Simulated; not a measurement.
# The gap of Mg2Si (Fm-3m): a ladder of methods and an error budget

Wanted: the gap of Mg2Si (Fm-3m) by functionals, hybrids and G0W0, carried to the basis limit, with what remains uncertain.

Calculated with an electronic-structure code; density functionals, hybrids, G0W0, plane waves, PAW.

### 1. The starting structure

The structure is cubic, space group Fm-3m (No. 225). Conventional cell: a = 6.350 Å, b = 6.350 Å, c = 6.350 Å, α = 90.00°, β = 90.00°, γ = 90.00°. Mg has 4 Si at 2.75 Å nearest. Si has 8 Mg at 2.75 Å nearest. Farther neighbours are not listed.

The cell and positions come from the Crystallography Open Database and are kept as given unless a step says otherwise.

### 2. PBE bands

The cheap functional maps the bands first; the places of the edges decide which points the dearer methods must see.

This step: DFT, PBE, plane waves, PAW; PAW set soft_1.

The input, input.yaml:

```yaml
crystal:
  lattice:
    - [0.0, 3.175, 3.175]
    - [3.175, 0.0, 3.175]
    - [3.175, 3.175, 0.0]
  atoms:
    - { symbol: Mg, position: [0.25, 0.25, 0.25] }
    - { symbol: Mg, position: [0.75, 0.75, 0.75] }
    - { symbol: Si, position: [0.0, 0.0, 0.0] }
kpoints:
  mp_grid: { grid: [6, 6, 6] }
  band_path:
    path:
      - [[0.0, 0.0, 0.0], [0.5, 0.0, 0.5], [0.625, 0.25, 0.625]]
      - [[0.375, 0.375, 0.75], [0.0, 0.0, 0.0], [0.5, 0.5, 0.5], [0.5, 0.25, 0.75], [0.5, 0.0, 0.5]]
    npoints: 10
hamiltonian:
  xc: pbe
  pseudopotentials: { kind: paw, paw: { folder: soft_1 } }
scf:
  occupations: { method: fermi_dirac, width: 0.02 }
  n_extra_bands: 5
output:
  eigenvalues: true
  write_density: true
  write_potential: true
  elf: true
  volumetric_format: npy
```

The run is started by

```sh
dft run input.yaml --threads 3 --pin off --max-ram 92160MiB --backend cuda --events-out ev --progress --plain --runs-dir out --devices 1 --max-vram 13GiB
```

Numbers of over 12 decimals in the logs are rounded to 6 here.

What it wrote:

```text
scf.n_extra_bands = 5 over 12 filled bands (N_el = 24.0): the run solves 17 bands
GPUs: using 1 of 1 available (devices: 1).
Engine: dft, x86_64-unknown-linux-gnu
Pseudopotentials: kind: paw
Pseudopotential: Mg, paw, valence charge 10, recommended cutoff 420 eV (normal), soft_1/Mg.paw
Pseudopotential: Si, paw, valence charge 4, recommended cutoff 420 eV (normal), soft_1/Si.paw
Functional definition: PBE
  parameter kappa = 0.804
  parameter beta = 0.066725
  exchange = pbe_x(kappa = kappa, mu = beta*pi^2/3)
  correlation = pbe_c(beta = beta)
device memory: the entry about to start is reckoned to put 0.8 GiB on a device that reports 48.9 GiB free (of which the cap on the GPU budget leaves the run 13.0 GiB)
GPU FFT provider: cuFFT
GPU libraries: cuBLAS 13.8.2, cuFFT 12.4.0, cuSOLVER 12.3.4
Crystal: 3 atoms, lattice volume = 64.012 Å³
Basis set: ecut = 420 eV, 1243 PW (Γ)
Bands: 17, of which v1, the nominal top of the filled ones, is band 12 counted from 1 (11 counted from 0)
Symmetry: 48 space group operations
Space group: Fm-3m (ITA 225), of the structure as read, at distance tolerance 4.0e-5 Å
k-points: 16 of 216
Non-local potential: Mg, projectors of the file, l = 0: 3, l = 1: 2, l = 2: 1
Non-local potential: Si, projectors of the file, l = 0: 2, l = 1: 2, l = 2: 1
PAW form: soft (Blöchl's): semilocal exchange-correlation on the pseudo side does not see the compensation charge
PAW one-centre angular grid: Mg, 110 points (default); XC on 64 Gauss nodes
PAW one-centre angular grid: Si, 110 points (default); XC on 64 Gauss nodes
Initial density: superposition of atomic densities (chi_scale 0.1, normalization cell, long waves kept (reshape's long-wave potential 0.00 eV rms))
Initial wavefunctions: pseudopotential atomic-orbital guess
GPU buffer pool allocated for 32768 grid points (all kernels)
GPU transforms: local potential and band sums: pruned to the plane-wave sphere, on 30×30×30
Functional: x = pbe(κ = 0.804, μ = 0.219515), c = pbe(β = 0.066725)
SCF iter   1: F=—  HF=-4484.157019 eV  |F-HF|=—  |Δ(HF+E_count)|=         —  Δρ=2.91e-2  dr2=1.16e0  ethr=3.10e-3  ⟨swp⟩=6.1  Hψ=1450  notcnv=0
preconditioner: auto → none  [insulator: Δε(μ)=0.754 eV  Ē_g=7.851 eV  σ=0.020 eV  W_gap=1.00  n_scr=14 (ndim 8)  ℏωp=13.1 eV  f_vac=0.000  D(μ)=0.00/eV (n_scr^D=0)  ε∞_Penn≈3.8]
SCF iter   2: F=—  HF=-4483.865112 eV  |F-HF|=—  |Δ(HF+E_count)|=   2.92e-1  Δρ=1.07e-2  dr2=6.38e-2  ethr=3.10e-3  ⟨swp⟩=3.0  Hψ=582  notcnv=0
SCF iter   3: F=—  HF=-4483.869285 eV  |F-HF|=—  |Δ(HF+E_count)|=   4.17e-3  Δρ=4.87e-3  dr2=1.41e-2  ethr=2.66e-4  ⟨swp⟩=2.0  Hψ=351  notcnv=0
SCF iter   4: F=—  HF=-4483.871997 eV  |F-HF|=—  |Δ(HF+E_count)|=   2.71e-3  Δρ=2.00e-4  dr2=1.35e-5  ethr=5.86e-5  ⟨swp⟩=2.0  Hψ=400  notcnv=0
SCF iter   5: F=—  HF=-4483.872006 eV  |F-HF|=—  |Δ(HF+E_count)|=   9.12e-6  Δρ=6.20e-5  dr2=1.08e-6  ethr=5.63e-8  ⟨swp⟩=2.8  Hψ=459  notcnv=0
SCF iter   6: F=-4483.872008 eV  HF=-4483.872008 eV  |F-HF|=7.82e-11  |Δ(HF+E_count)|=   1.51e-6  Δρ=3.68e-6  dr2=9.00e-9  ethr=4.17e-10  ⟨swp⟩=4.5  Hψ=925  notcnv=0
SCF 1 converged in 6 iterations: F = -4483.872008 eV  dr2 = 9.00e-9
[...]
device memory: the entry about to start is reckoned to put 1.1 GiB on a device that reports 44.0 GiB free (of which the cap on the GPU budget leaves the run 13.0 GiB)
NSCF: frozen V_eff on 62 k-points, pencils in batches of 32, up to order 76
SCF converged after 6 iterations
Free energy (F): -4483.872008 eV
Harris-Foulkes:  -4483.872008 eV  (|F-HF|=7.82e-11)
Internal energy: -4483.871967 eV  (E = F + TS)
E sigma→0 (E₀):  -4483.871987 eV
Entropy (-TS):   -0.000041 eV (-0.014 meV/atom)
Fermi energy:    5.963953 eV
--- Per-component energies (eV) ---
  E_band       = -704.634376
  E_kinetic    = 179.618430
  E_local      = -3583.796208  (includes V_loc(G=0)·N_el)
  E_nonlocal   = 413.085652
  E_hartree    = 1245.589232
  E_xc         = -108.989047
  E_vxc        = -115.547482  (∫ρ·V_xc dr)
  E_paw        = -1113.917380  (= ΣΔE_a)
  E_vpaw       = -89.172257  (= ΣTr[D̂ρ^β])
  E_aug_tail   = -0.000257  (compensation charges beyond the density's cutoff)
  E_ewald      = -1515.462388
  E_smearing   = -0.000041  (= −TS)
  E_closure    = 0.000000  (closes the sum)
  Σ components = -4483.872008   (vs F -4483.872008, Δ=0.00e0)
--- Band table (eV; the first three rows and the last of 16) ---
  k-point 0: bands = [... 8 lower, -3.2502, 5.8619, 5.8619, 5.8619, 7.7399, 8.4323, 8.4323, 8.4323, ... 1 higher]
  k-point 1: bands = [... 8 lower, -3.0021, 4.1608, 5.6158, 5.6158, 7.7901, 8.8351, 8.8351, 9.6811, ... 1 higher]
  k-point 2: bands = [... 8 lower, -2.3408, 2.1166, 5.2850, 5.2850, 7.3073, 8.6802, 8.6802, 11.0708, ... 1 higher]
  k-point 15: bands = [... 8 lower, -1.2236, 1.8084, 2.8741, 3.3472, 7.6013, 7.9928, 10.9007, 11.0266, ... 1 higher]
```

The job ended after 2.7 s (1 × NVIDIA H100 80GB HBM3 (shared by 6 runs) with 3 threads of AMD EPYC 7R13 (Zen 3), shared host; peak memory 0.88 GiB).

In the SCF lines HF is the Harris–Foulkes energy and dr2 the Hartree energy of the density residual, in eV; the loop may stop once dr2 is under the threshold and the program's other checks hold. Hψ counts applications of the Hamiltonian.

This step gave:

* filled bands: 12
* gap: 0.2040 eV
* valence top at: Γ
* conduction bottom at: X
* least direct gap: 1.878 eV

The gap is indirect, with the least direct gap 1.67 eV higher.

Electronic bands along the path, in eV, zero at the top of the highest nominally filled band:

```
    point  band 9  band 10  band 11  band 12  band 13  band 14  band 15  band 16
        Γ   -9.11     0.00     0.00     0.00     1.88     2.57     2.57     2.57
  halfway   -8.39    -2.42    -1.25    -1.25     1.22     1.79     4.80     4.80
        X   -7.12    -4.43    -1.94    -1.94     0.20     0.41     7.93     7.93
  halfway   -7.11    -4.32    -2.59    -1.86     0.39     1.26     7.04     7.29
        U   -7.14    -4.01    -3.43    -1.62     0.70     2.98     5.85     6.08
jump to K   -7.14    -4.01    -3.43    -1.62     0.70     2.98     5.85     6.08
  halfway   -8.32    -2.90    -1.96    -0.39     2.38     3.38     3.46     3.79
        Γ   -9.11     0.00     0.00     0.00     1.88     2.57     2.57     2.57
  halfway   -8.57    -2.78    -0.43    -0.43     1.66     3.02     3.02     4.83
        L   -7.68    -4.75    -0.70    -0.70     1.26     2.56     2.56     5.00
  halfway   -7.42    -4.37    -2.48    -1.47     2.16     2.40     4.51     5.06
        W   -7.07    -3.60    -3.60    -2.65     2.67     3.57     3.57     3.90
  halfway   -7.10    -4.22    -2.65    -2.36     1.17     1.50     5.87     6.01
        X   -7.12    -4.43    -1.94    -1.94     0.20     0.41     7.93     7.93
```

The electronic bands as a text plot (rows in eV, shown from -8.0 to 3.9 only):

```
    3.7 |   +                  +++++      +          +   ++
    3.2 |  +              +     ++  +    ++++       +    + +
    2.7 |++++            +       +++++++++   +++++++   +++++
    2.2 | ++ ++                ++   ++  +++        ++++++   +
    1.7 |+  ++++        +    ++       ++   +++     +        ++
    1.2 |      ++      +   ++                 +++++           +
    0.7 |        ++++ + +++                                   +++
    0.2 |*          ++++            *****                      ++
   -0.3 | **                    ******  ******
   -0.8 |  ****              ***  ***    *    *******
   -1.3 |   *  **          **    *        *        * **
   -1.8 |    **  **********     * **                *  *       **
   -2.3 |      *      *        * *         *         ** *    ***
   -2.8 |       *      **    ** *           *          * *****
   -3.3 |        *       ** *  *             *          *  **
   -3.8 |         **      *****               *         *****
   -4.3 |           ******                     *     ***     ****
   -4.8 |                                       *****
   -5.3 |
   -5.8 |
   -6.3 |
   -6.8 |
   -7.3 |         ***********                         ***********
   -7.8 |        *           **                *******
         Γ           X  U|K            Γ         L        W     X
```

Valence density in the ac plane of a cell with a along [110], b along [-110] and c along [001] of the cube at fractional y = 0.000, with atoms of Mg and Si within 0.2 Å of it. It is the smooth field of the valence electrons, not physical close to the nuclei.

Ten steps, logarithmic in the rise over the least value, from '0' (0 e/Å³) to '9' (26 e/Å³), each cell a mean:
```
1111100011111111100001111
1111000001111111100001111
1111135311111111125521111
1000279720001100159951001
0000279720000000059950000
0000045400000000025520000
0000000000000000000000000
0000000000000000000000000
0000000000000000000000000
0000000000000000000000000
0000012100000000002200000
0000168610000000047730000
0000389820000000169951000
1110168610111111147741111
1111012111111111112211111
1111000001111111100001111
0111100011110111100001111
```
Columns run along a (9.0 Å), rows up along c (6.3 Å), edges of the conventional cell, whose origin can differ from the input's. Atoms in or near the plane, at fractional coordinates: Mg at (0.25, 0.25), Mg at (0.75, 0.25), Mg at (0.25, 0.75), Mg at (0.75, 0.75), Si at (0.00, 0.00), Si at (0.50, 0.00).

ELF in the ac plane of a cell with a along [110], b along [-110] and c along [001] of the cube at fractional y = 0.000, with atoms of Mg and Si within 0.2 Å of it. It is the smooth field of the valence electrons, not physical close to the nuclei.

Values, 9 rows by 16 columns, each cell a mean:
```
0.51 0.75 0.72 0.30 0.23 0.60 0.78 0.56 0.51 0.75 0.72 0.30 0.23 0.60 0.78 0.56
0.75 0.73 0.29 0.22 0.23 0.21 0.64 0.75 0.75 0.73 0.29 0.22 0.23 0.21 0.64 0.75
0.42 0.33 0.10 0.25 0.26 0.13 0.26 0.41 0.42 0.33 0.10 0.25 0.26 0.13 0.26 0.41
0.07 0.09 0.11 0.13 0.13 0.11 0.10 0.07 0.07 0.09 0.11 0.13 0.13 0.11 0.10 0.07
0.02 0.07 0.18 0.28 0.29 0.21 0.09 0.03 0.02 0.07 0.18 0.28 0.29 0.21 0.09 0.03
0.11 0.12 0.09 0.12 0.15 0.09 0.11 0.12 0.11 0.12 0.09 0.12 0.15 0.09 0.11 0.12
0.53 0.44 0.13 0.27 0.24 0.15 0.34 0.52 0.53 0.44 0.13 0.27 0.24 0.15 0.34 0.52
0.74 0.77 0.40 0.19 0.20 0.26 0.73 0.76 0.74 0.77 0.40 0.19 0.20 0.26 0.73 0.76
0.46 0.70 0.75 0.40 0.31 0.68 0.78 0.50 0.46 0.70 0.75 0.40 0.31 0.68 0.78 0.50
```
Columns run along a (9.0 Å), rows up along c (6.3 Å), edges of the conventional cell, whose origin can differ from the input's. Atoms in or near the plane, at fractional coordinates: Mg at (0.25, 0.25), Mg at (0.75, 0.25), Mg at (0.25, 0.75), Mg at (0.75, 0.75), Si at (0.00, 0.00), Si at (0.50, 0.00).

### 3. LDA

Another semilocal functional, at almost no cost, to see the spread among them.

This step: DFT, LDA, plane waves, PAW; PAW set soft_1.

The input, input.yaml:

```yaml
crystal:
  lattice:
    - [0.0, 3.175, 3.175]
    - [3.175, 0.0, 3.175]
    - [3.175, 3.175, 0.0]
  atoms:
    - { symbol: Mg, position: [0.25, 0.25, 0.25] }
    - { symbol: Mg, position: [0.75, 0.75, 0.75] }
    - { symbol: Si, position: [0.0, 0.0, 0.0] }
kpoints:
  mp_grid: { grid: [6, 6, 6] }
  band_path:
    path:
      - [0.0, 0.0, 0.0]
      - [0.5, 0.0, 0.5]
      - [0.625, 0.25, 0.625]
      - [0.375, 0.375, 0.75]
      - [0.5, 0.5, 0.5]
      - [0.5, 0.25, 0.75]
    npoints: 1
hamiltonian:
  xc: lda
  pseudopotentials: { kind: paw, paw: { folder: soft_1 }, xc_functional: pbe }
scf:
  occupations: { method: fixed }
  n_extra_bands: 5
output:
  eigenvalues: true
```

What it wrote:

```text
[...]
GPUs: using 1 of 1 available (devices: 1).
[...]
GPU FFT provider: cuFFT
GPU libraries: cuBLAS 13.8.2, cuFFT 12.4.0, cuSOLVER 12.3.4
Crystal: 3 atoms, lattice volume = 64.012 Å³
Basis set: ecut = 420 eV, 1243 PW (Γ)
Bands: 17, of which v1, the nominal top of the filled ones, is band 12 counted from 1 (11 counted from 0)
Symmetry: 48 space group operations
[...]
k-points: 16 of 216
[...]
--- Band table (eV; the first three rows and the last of 16) ---
  k-point 0: bands = [... 8 lower, -3.4328, 5.6951, 5.6951, 5.6951, 7.4254, 8.1967, 8.1967, 8.1967, ... 1 higher]
  k-point 1: bands = [... 8 lower, -3.1847, 3.9661, 5.4446, 5.4446, 7.5041, 8.6029, 8.6029, 9.4113, ... 1 higher]
  k-point 2: bands = [... 8 lower, -2.5228, 1.9186, 5.1110, 5.1110, 7.0107, 8.4612, 8.4612, 10.8142, ... 1 higher]
  k-point 15: bands = [... 8 lower, -1.4016, 1.6017, 2.6732, 3.1633, 7.3937, 7.7329, 10.6647, 10.7666, ... 1 higher]
[key lines of the parts left out:]
SCF converged after 6 iterations
Free energy (F): -4412.331983 eV
Fermi energy:    5.695064 eV
```

Elapsed: 10 s, on 1 × NVIDIA H100 80GB HBM3 (shared by 6 runs) with 3 threads; peak memory 0.81 GiB; 3.2 s of CPU time.

This step gave:

- gap: 0.1567 eV
- valence top at: Γ
- conduction bottom at: X
- least direct gap: 1.730 eV

The gap stands −0.05 eV against PBE.

### 4. PBEsol

This step: DFT, PBEsol, plane waves, PAW; PAW set soft_1.

input.yaml: that of step 3 with these lines changed.

```diff
@@ -21,3 +21,3 @@
 hamiltonian:
-  xc: lda
+  xc: pbesol
   pseudopotentials: { kind: paw, paw: { folder: soft_1 }, xc_functional: pbe }
@@ -28 +28,5 @@
   eigenvalues: true
+  write_density: true
+  write_potential: true
+  elf: true
+  volumetric_format: npy
```

What it wrote:

```text
[...]
GPUs: using 1 of 1 available (devices: 1).
[...]
GPU FFT provider: cuFFT
GPU libraries: cuBLAS 13.8.2, cuFFT 12.4.0, cuSOLVER 12.3.4
Crystal: 3 atoms, lattice volume = 64.012 Å³
Basis set: ecut = 420 eV, 1243 PW (Γ)
Bands: 17, of which v1, the nominal top of the filled ones, is band 12 counted from 1 (11 counted from 0)
Symmetry: 48 space group operations
[...]
k-points: 16 of 216
[...]
--- Band table (eV; the first three rows and the last of 16) ---
  k-point 0: bands = [... 8 lower, -3.3071, 5.8131, 5.8131, 5.8131, 7.6197, 8.3520, 8.3520, 8.3520, ... 1 higher]
  k-point 1: bands = [... 8 lower, -3.0582, 4.0948, 5.5648, 5.5648, 7.6972, 8.7566, 8.7566, 9.5886, ... 1 higher]
  k-point 2: bands = [... 8 lower, -2.3939, 2.0444, 5.2333, 5.2333, 7.2240, 8.5926, 8.5926, 10.9213, ... 1 higher]
  k-point 15: bands = [... 8 lower, -1.2694, 1.7437, 2.8099, 3.2664, 7.4888, 7.9219, 10.7998, 10.9564, ... 1 higher]
[key lines of the parts left out:]
SCF converged after 6 iterations
Free energy (F): -4446.046389 eV
Fermi energy:    5.813106 eV
```

Wall time 8.2 s (1 × NVIDIA H100 80GB HBM3 (shared by 6 runs) with 3 threads); peak memory 0.86 GiB; 3.3 s of CPU time.

Numbers from this step:

```
gap                  : 0.1201 eV
valence top at       : Γ
conduction bottom at : X
least direct gap     : 1.807 eV
```

The gap stands −0.08 eV against PBE.

### 5. HSE06

HSE06 mixes in a quarter of exact exchange at short range. Exchange couples all pairs of k points, which makes a full band path dear, so levels are read on the mesh and at chosen points.

This step: DFT, HSE06, plane waves, PAW; PAW set soft_1.

input.yaml: that of step 4 with these lines changed.

```diff
@@ -10,3 +10,3 @@
 kpoints:
-  mp_grid: { grid: [6, 6, 6] }
+  mp_grid: { grid: [4, 4, 4] }
   band_path:
@@ -21,4 +21,4 @@
 hamiltonian:
-  xc: pbesol
-  pseudopotentials: { kind: paw, paw: { folder: soft_1 }, xc_functional: pbe }
+  xc: hse06
+  pseudopotentials: { kind: paw, paw: { folder: soft_1 } }
 scf:
```

What it wrote:

```text
[...]
GPUs: using 1 of 1 available (devices: 1).
[...]
davidson cushion auto → on  (no smearing: the cushion is to keep the highest requested band from converging to the state above it; pin scf.eigensolver.cushion to override)
[...]
GPU FFT provider: cuFFT
GPU libraries: cuBLAS 13.8.2, cuFFT 12.4.0, cuSOLVER 12.3.4
Crystal: 3 atoms, lattice volume = 64.012 Å³
Basis set: ecut = 420 eV, 1243 PW (Γ)
[...]
E sigma→0 (E₀):  -4484.866282 eV
Fermi energy:    5.625883 eV
[...]
--- Band table (eV; the first three rows and the last of 8) ---
  k-point 0: bands = [... 8 lower, -4.5938, 5.6259, 5.6259, 5.6259, 8.1582, 8.7617, 8.7617, 8.7617, ... 1 higher]
  k-point 1: bands = [... 8 lower, -3.9834, 2.5761, 5.1550, 5.1550, 7.8809, 9.2399, 9.2399, 11.2121, ... 1 higher]
  k-point 2: bands = [... 8 lower, -2.9755, 0.3347, 4.8465, 4.8465, 7.4705, 8.7301, 8.7301, 11.3106, ... 1 higher]
  k-point 7: bands = [... 8 lower, -2.2884, 1.6607, 1.6607, 2.7205, 8.8073, 9.8816, 9.8816, 10.2143, ... 1 higher]
[key lines of the parts left out:]
Free energy (F): -4484.866282 eV
```

It took 12 s on 1 × NVIDIA H100 80GB HBM3 (shared by 6 runs) with 3 threads; peak memory 1 GiB.

Numbers from this step:

```yaml
gap: 0.5729 eV
valence_top_at: Γ
conduction_bottom_at: X
least_direct_gap: 2.532 eV
```

The gap stands +0.37 eV against PBE.

### 6. PBE0

PBE0 keeps its quarter of exact exchange at all distances, which suits crystals with ε∞ near 4 best.

This step: DFT, PBE0, plane waves, PAW; PAW set soft_1.

input.yaml: that of step 5 with these lines changed.

```diff
@@ -21,3 +21,3 @@
 hamiltonian:
-  xc: hse06
+  xc: pbe0
   pseudopotentials: { kind: paw, paw: { folder: soft_1 } }
@@ -28,5 +28 @@
   eigenvalues: true
-  write_density: true
-  write_potential: true
-  elf: true
-  volumetric_format: npy
```

What it wrote:

```text
[...]
GPUs: using 1 of 1 available (devices: 1).
[...]
GPU FFT provider: cuFFT
GPU libraries: cuBLAS 13.8.2, cuFFT 12.4.0, cuSOLVER 12.3.4
Crystal: 3 atoms, lattice volume = 64.012 Å³
Basis set: ecut = 420 eV, 1243 PW (Γ)
Bands: 17, of which v1, the nominal top of the filled ones, is band 12 counted from 1 (11 counted from 0)
Symmetry: 48 space group operations
[...]
k-points: 8 of 64
[...]
E sigma→0 (E₀):  -4485.344342 eV
Fermi energy:    5.288848 eV
[...]
--- Band table (eV; the first three rows and the last of 8) ---
  k-point 0: bands = [... 8 lower, -5.0364, 5.2888, 5.2888, 5.2888, 8.4778, 9.0886, 9.0886, 9.0886, ... 1 higher]
  k-point 1: bands = [... 8 lower, -4.4242, 2.1760, 4.8140, 4.8140, 8.2090, 9.5788, 9.5788, 11.5705, ... 1 higher]
  k-point 2: bands = [... 8 lower, -3.4100, -0.1111, 4.4935, 4.4935, 7.7971, 9.0632, 9.0632, 11.6651, ... 1 higher]
  k-point 7: bands = [... 8 lower, -2.7180, 1.2470, 1.2470, 2.3365, 9.1429, 10.2432, 10.2432, 10.5696, ... 1 higher]
[key lines of the parts left out:]
Free energy (F): -4485.344342 eV
```

The job ended after 13 s (1 × NVIDIA H100 80GB HBM3 (shared by 6 runs) with 3 threads; peak memory 1 GiB; 13 s of CPU time).

Numbers from this step:

```
gap                  : 1.210 eV
valence top at       : Γ
conduction bottom at : X
least direct gap     : 3.189 eV
```

The gap stands +1.01 eV against PBE.

(Continued in part 2 of 3.)

[Paths, hosts, dates, memory and timing lines, banners, echoed tables and standing remarks are left out of the program output.]

[Logs are printed without paths, hosts, clocks, repeated set-up lines and the standing remarks that a program may print on its own settings, such as how far it seeks lower states.]

[Runs of the session that timed out or met a known fault of the program may be left out.]

[Cells called generated may have been cut or substituted from an entry of the Crystallography Open Database or the Materials Project.]

[Hosts, paths, dates, database ids (printed as entryN), source tags and the programs' standing remarks are cut or masked in the printed files.]
